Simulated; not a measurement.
# V_Ca-P_O (−3) in a 32-atom cell of CaO (Fm-3m), part 2 of 2

One charge state (−3) of a complex in CaO (Fm-3m), run in a cell of 32 host atoms with 1 site emptied and P put on another atom's site.

Plane-wave PAW DFT, PBEsol; relaxation and single points of a defect supercell at fixed charge in a uniform background.

So far: Starting point; Relaxing the atoms, PBEsol.

## Step 3: Single point on the relaxed structure

Level of this step: plane-wave PAW DFT, PBEsol; single point of a charged defect supercell on the structure relaxed with PBEsol.

This run also reports how far each state near the gap is spread.

Contents of qm3.point/input.yaml:

```yaml
crystal:
  checkpoint: "../qm3.relax.run"
  host: checkpoint
total_charge: -3
basis:
  ecutwfc: 420
  xc_grid: 2
hamiltonian:
  xc: pbesol
kpoints:
  mp_grid: { grid: [1, 1, 1], shift: [0.25, 0.25, 0.25] }
scf:
  occupations: { method: fermi_dirac, width: 0.01 }
  max_iter: 60
output:
  forces: true
  eigenvalues: true
  charged_corrections:
    epsilon: 3.86
    static_epsilon: 15.74
    defect_position: [0.125, 0.375, 0.25]
  eigenstates: { localisation: true }
  populations: true
checkpoint:
  read: "../qm3.relax.run"
  write: "../qm3.point.run"
  compress: false
  write_wavefunctions: false
  write_every: 100000
```

The run is started by

```
$ dft run input.yaml --threads 2 --pin off --max-ram 3768MiB --backend cpu --events-out ev --progress --plain --runs-dir out
```

Numbers of over 12 decimals in the logs are rounded to 6 here.

Log:

```text
[...]
Warning: at least one further symmetry operation maps every atom of the structure, as the run holds it, onto an atom to within 1.46e-5 (fractional), and is not used: to satisfy it, and what else the atoms miss by up to 2.00e-5, twice [...]
crystal.checkpoint: the structure is that of <dir>, a `relax` run, at its step 6: its result, under pbesol at a charge of -3 e; 31 atoms read, 0 with a starting moment; crystal.structure_sha256 for this input is
[...]
Crystal: 31 atoms, lattice volume = 433.344 Å³
Basis set: ecut = 420 eV, 8391 PW (Γ), exchange–correlation on 120×120×120 points (8 copies of the dense FFT grid, shifted against one another)
Bands: 155, of which v1, the nominal top of the filled ones, is band 124 counted from 1 (123 counted from 0)
Symmetry: 1 space group operations
[...]
k-points: 1
[...]
SCF iter   2: F=-36079.335956 eV  HF=-36079.335956 eV  |F-HF|=1.33e-8  |Δ(HF+E_count)|=   4.63e-6  Δρ=2.85e-6  dr2=3.80e-8  ethr=3.81e-11  ⟨swp⟩=3.0  Hψ=343  notcnv=0
SCF 1 converged in 2 iterations: F = -36079.335956 eV  dr2 = 3.80e-8
[...]
SCF converged after 2 iterations
Free energy (F): -36079.335956 eV
[...]
Internal energy: -36079.335956 eV  (E = F + TS)
E sigma→0 (E₀):  -36079.335956 eV
Fermi energy:    10.911381 eV
[...]
--- Forces (eV/Å), atoms counted from 1 ---
  atom   1  Ca     0.00074489    -0.00000491     0.00260505
  atom   2  Ca    -0.00229452    -0.00243651     0.00002509
  atom   3  Ca    -0.00086093     0.00002190     0.00223421
  atom   4  Ca     0.00259263    -0.00246629     0.00014200
  [... 1 atom left out ...]
  atom   6  Ca    -0.00020435    -0.00087008     0.00206474
  [... 6 atoms left out ...]
  atom  13  Ca    -0.00003431     0.00096774     0.00186774
  [... 3 atoms left out ...]
  atom  17  P     -0.00003619     0.00000745     0.00323424
  atom  18  O      0.00011921     0.00190697    -0.00271224
  [... 2 atoms left out ...]
  atom  21  O      0.00182375    -0.00029221    -0.00320082
  [... 1 atom left out ...]
  atom  23  O     -0.00213596     0.00009874    -0.00301095
  [... 2 atoms left out ...]
  atom  26  O      0.00029182    -0.00219766    -0.00316245
  [... 5 atoms left out ...]
  max |Σ_I F_I| component: 2.32e-4 eV/Å
--- Charged-cell corrections in eV (Makov–Payne, q = -3.000 e, ε = 3.860 of the electrons, 15.740 with the ions) ---
[...]
E_corr1          = +6.407656  (monopole, q²α_M/2εL)
  F Makov-Payne    = n/a  (the rows are of the electrons' constant alone; dft place-levels tells what screens the charge)
[...]
--- Band table (eV) ---
[...]
--- Löwdin populations: 31 sites ---
  site symbol       q [e]
     0     Ca      8.3906
     1     Ca      8.3655
     2     Ca      8.3906
     3     Ca      8.3655
  [... 1 atom left out ...]
     5     Ca      8.3906
  [... 6 atoms left out ...]
    12     Ca      8.3906
  [... 3 atoms left out ...]
    16      P      6.7781
    17      O      7.3381
  [... 2 atoms left out ...]
    20      O      7.3381
  [... 1 atom left out ...]
    22      O      7.3381
  [... 2 atoms left out ...]
    25      O      7.3381
  [... 5 atoms left out ...]
  spilling = 0.022730 (of n_electrons = 248.000000)
```

It took 8.9 s on 2 threads of Arm Neoverse N1, shared host; peak memory 0.65 GiB; 16 s of CPU time.

States next to the filling edge at the first k-point, on the run's own zero (eigenstates.tsv). The participation number counts the atoms that a state is spread over, of 31; bands count from 0.

```tsv
spin	band	energy (eV)	occupation	participation	largest share on	share
both	118	6.673	2.00	10.5	O26	0.11
both	119	6.976	2.00	7.3	O27	0.30
both	120	7.557	2.00	5.6	O18	0.21
both	121	8.963	2.00	2.8	P17	0.57
both	122	8.963	2.00	2.8	P17	0.57
both	123	9.387	2.00	3.2	P17	0.54
both	124	12.436	0.00	24.0	Ca5	0.06
both	125	12.540	0.00	22.7	Ca12	0.10
both	126	12.540	0.00	22.7	Ca12	0.10
both	127	12.567	0.00	21.1	Ca1	0.08
both	128	12.575	0.00	26.2	Ca12	0.06
```

Under PBEsol at one point at (¼, ¼, ¼), the highest filled state is spread over 3 of 31 atoms, and the lowest empty one, 3.05 eV above it, is spread over 24 of 31 atoms.

Valence electrons by atom (Löwdin), nearest atoms first, with the excess over far atoms of the same element, which can also hold differences between inequivalent host sites (the log counts sites from 0):

```tsv
atom	distance from the centre (Å)	electrons	excess
P17	0.83	6.778	-
Ca13	2.78	8.391	0.034
Ca3	2.79	8.391	0.034
Ca1	2.79	8.391	0.034
Ca6	2.80	8.391	0.034
O18	2.87	7.338	0.006
O23	2.87	7.338	0.006
O21	2.87	7.338	0.006
```

From the caveats of place-levels on the PBEsol run of this state at one point at (¼, ¼, ¼), each cut to its opening words:

- charge −3: how wide its charge is, is not read beside other atoms or cores, and a band state would take no correction
- charge −3: its alignment with the host at atomic sites is doubtful: the mean over the far sites moves by -0.2191 eV from their farther parts to their nearer, more than [...]
- charge −3: the far atoms show a dipole or second moment of the defect's charge, for which the correction takes or leaves out 3.936 eV: further moments aren't read, and [...]

## Step 4: Summary of results

```json
{
 "charge": "−3",
 "total moment": "none, the run has no spin polarisation",
 "energy gained in the first finished relaxation of this state as set up": "2.77 eV, from the randomly displaced start",
 "largest displacement from the ideal sites": "0.35 Å",
 "atoms nearest to the centre": "P 0.83, Ca 2.78, Ca 2.79, Ca 2.79, Ca 2.80, O 2.87, O 2.87, O 2.87, O 2.88 Å",
 "correction by place-levels, image charge and alignment (PBEsol)": "2.31 eV",
 "highest filled state at the first k-point": "spread over 3 of 31 atoms",
 "lowest empty state at the first k-point": "3.05 eV above it, spread over 24 of 31 atoms"
}
```

At charge −3 the cell relaxes by 2.77 eV from its start (a figure that depends in part on that start) in its first finished relaxation; after the last one (PBEsol) atoms stand up to 0.35 Å from the ideal sites; at the first k-point the highest filled state is spread over 3 of 31 atoms and the lowest empty one lies 3.05 eV above it. place-levels (PBEsol) holds charge −3 at 0 μB (lowest) and 2 μB (2.94 eV over the lowest), and puts (−2/−3) at 2.54 eV (no change of the lowest state) above the valence top, with a gap of 3.54 eV. The energy fell by 2.765 eV from the randomly displaced start; against the sites as typed, P17 ends farthest off, by 0.35 Å, once the mean shift is taken out. What this leaves open: one k-point off the zone centre stands for the whole zone; the images are only 8.3 Å apart; PBEsol makes the gap too small and tends to spread out bound carriers.

[Logs are printed without paths, hosts, clocks, repeated set-up lines and the standing remarks that a program may print on its own settings, such as how far it seeks lower states.]

[Hosts, paths, dates, database ids (printed as entryN), source tags and the programs' standing remarks are cut or masked in the printed files.]

[A defect's name tells the site on which it was built; relaxed atoms can leave that site.]

[For some hosts the program warned that the k-mesh of the response run may be too coarse for force constants and the static dielectric constant; such warnings are not shown here.]
